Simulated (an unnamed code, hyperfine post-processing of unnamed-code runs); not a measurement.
# A contact shift by hand: 31P in LiMnP2O7

A spin-polarised calculation (DFT, PBEsol+U, plane-wave PAW, default files (PAW set soft_2), collinear spin, scalar-relativistic; the unnamed code) with all Mn moments parallel (S = 2 each) puts a spin density ρ↑ − ρ↓ of 0.4463 e/Å³, counted along the moments, at one P nucleus (3 Mn through links of 130 to 136° (2) and 145° (1)). Take g = 2, spin-only moments and Θ = 0 K (a pure Curie law); γ/2π of 31P is 17.2515 MHz/T.

**Task.** Find the contact field, the hyperfine constant and the contact shift at 340 K and 400 K, supposing that the crystal is a paramagnet with these local moments at both.

1. A spin density ρ_s carries a moment density μB ρ_s, and the contact field is B_c = (2μ₀/3) μB ρ_s. For 1 e/Å³ that is 7.769 T, so B_c = 3.467 T.

2. With H = A S·I summed over the ions, A = γB_c/(2πS) = 17.2515 × 3.467 / 2 = 29.9 MHz.

3. In a field B0 the paramagnet reaches only a fraction of saturation, M/M_sat = g μB (S + 1) B0 / [3 k_B (T − Θ)]. At 340 K this is 3.9513e-03 per tesla, or 3.71 % at 9.4 T.

4. The shift is that fraction of B_c over B0, so B0 drops out: δ = 3.467 × 3.9513e-03 × 10⁶ = 13700 ppm at 340 K.

5. At 400 K it scales by (340 − Θ)/(400 − Θ) = 0.850, to 11600 ppm.

6. The sign says that the spin at the nucleus is parallel to the Mn moments, as where half-filled orbitals delocalise onto the site. Over this level and the 2 others of the session's ladder with the same moment and an open gap (any hybrids aside), the field runs from 3.47 to 3.62 T. Spin flips in this cell gave a rough Θ of 43 K, not relied on, which would scale the first shift by 1.14. Orbital and pseudocontact parts are not included.

Run time: 33 s on 4 threads of Intel Xeon Platinum 8375C at 2.90GHz (Ice Lake), shared host (unnamed code, SCF and fields at the nuclei, PBEsol+U, spin-polarised, LiMnP2O7, 22 atoms, k-mesh 5×3×3, cutoff 420 eV).

[Hosts, paths, dates, database ids (printed as entryN), source tags and the programs' standing remarks are cut or masked in the printed files.]
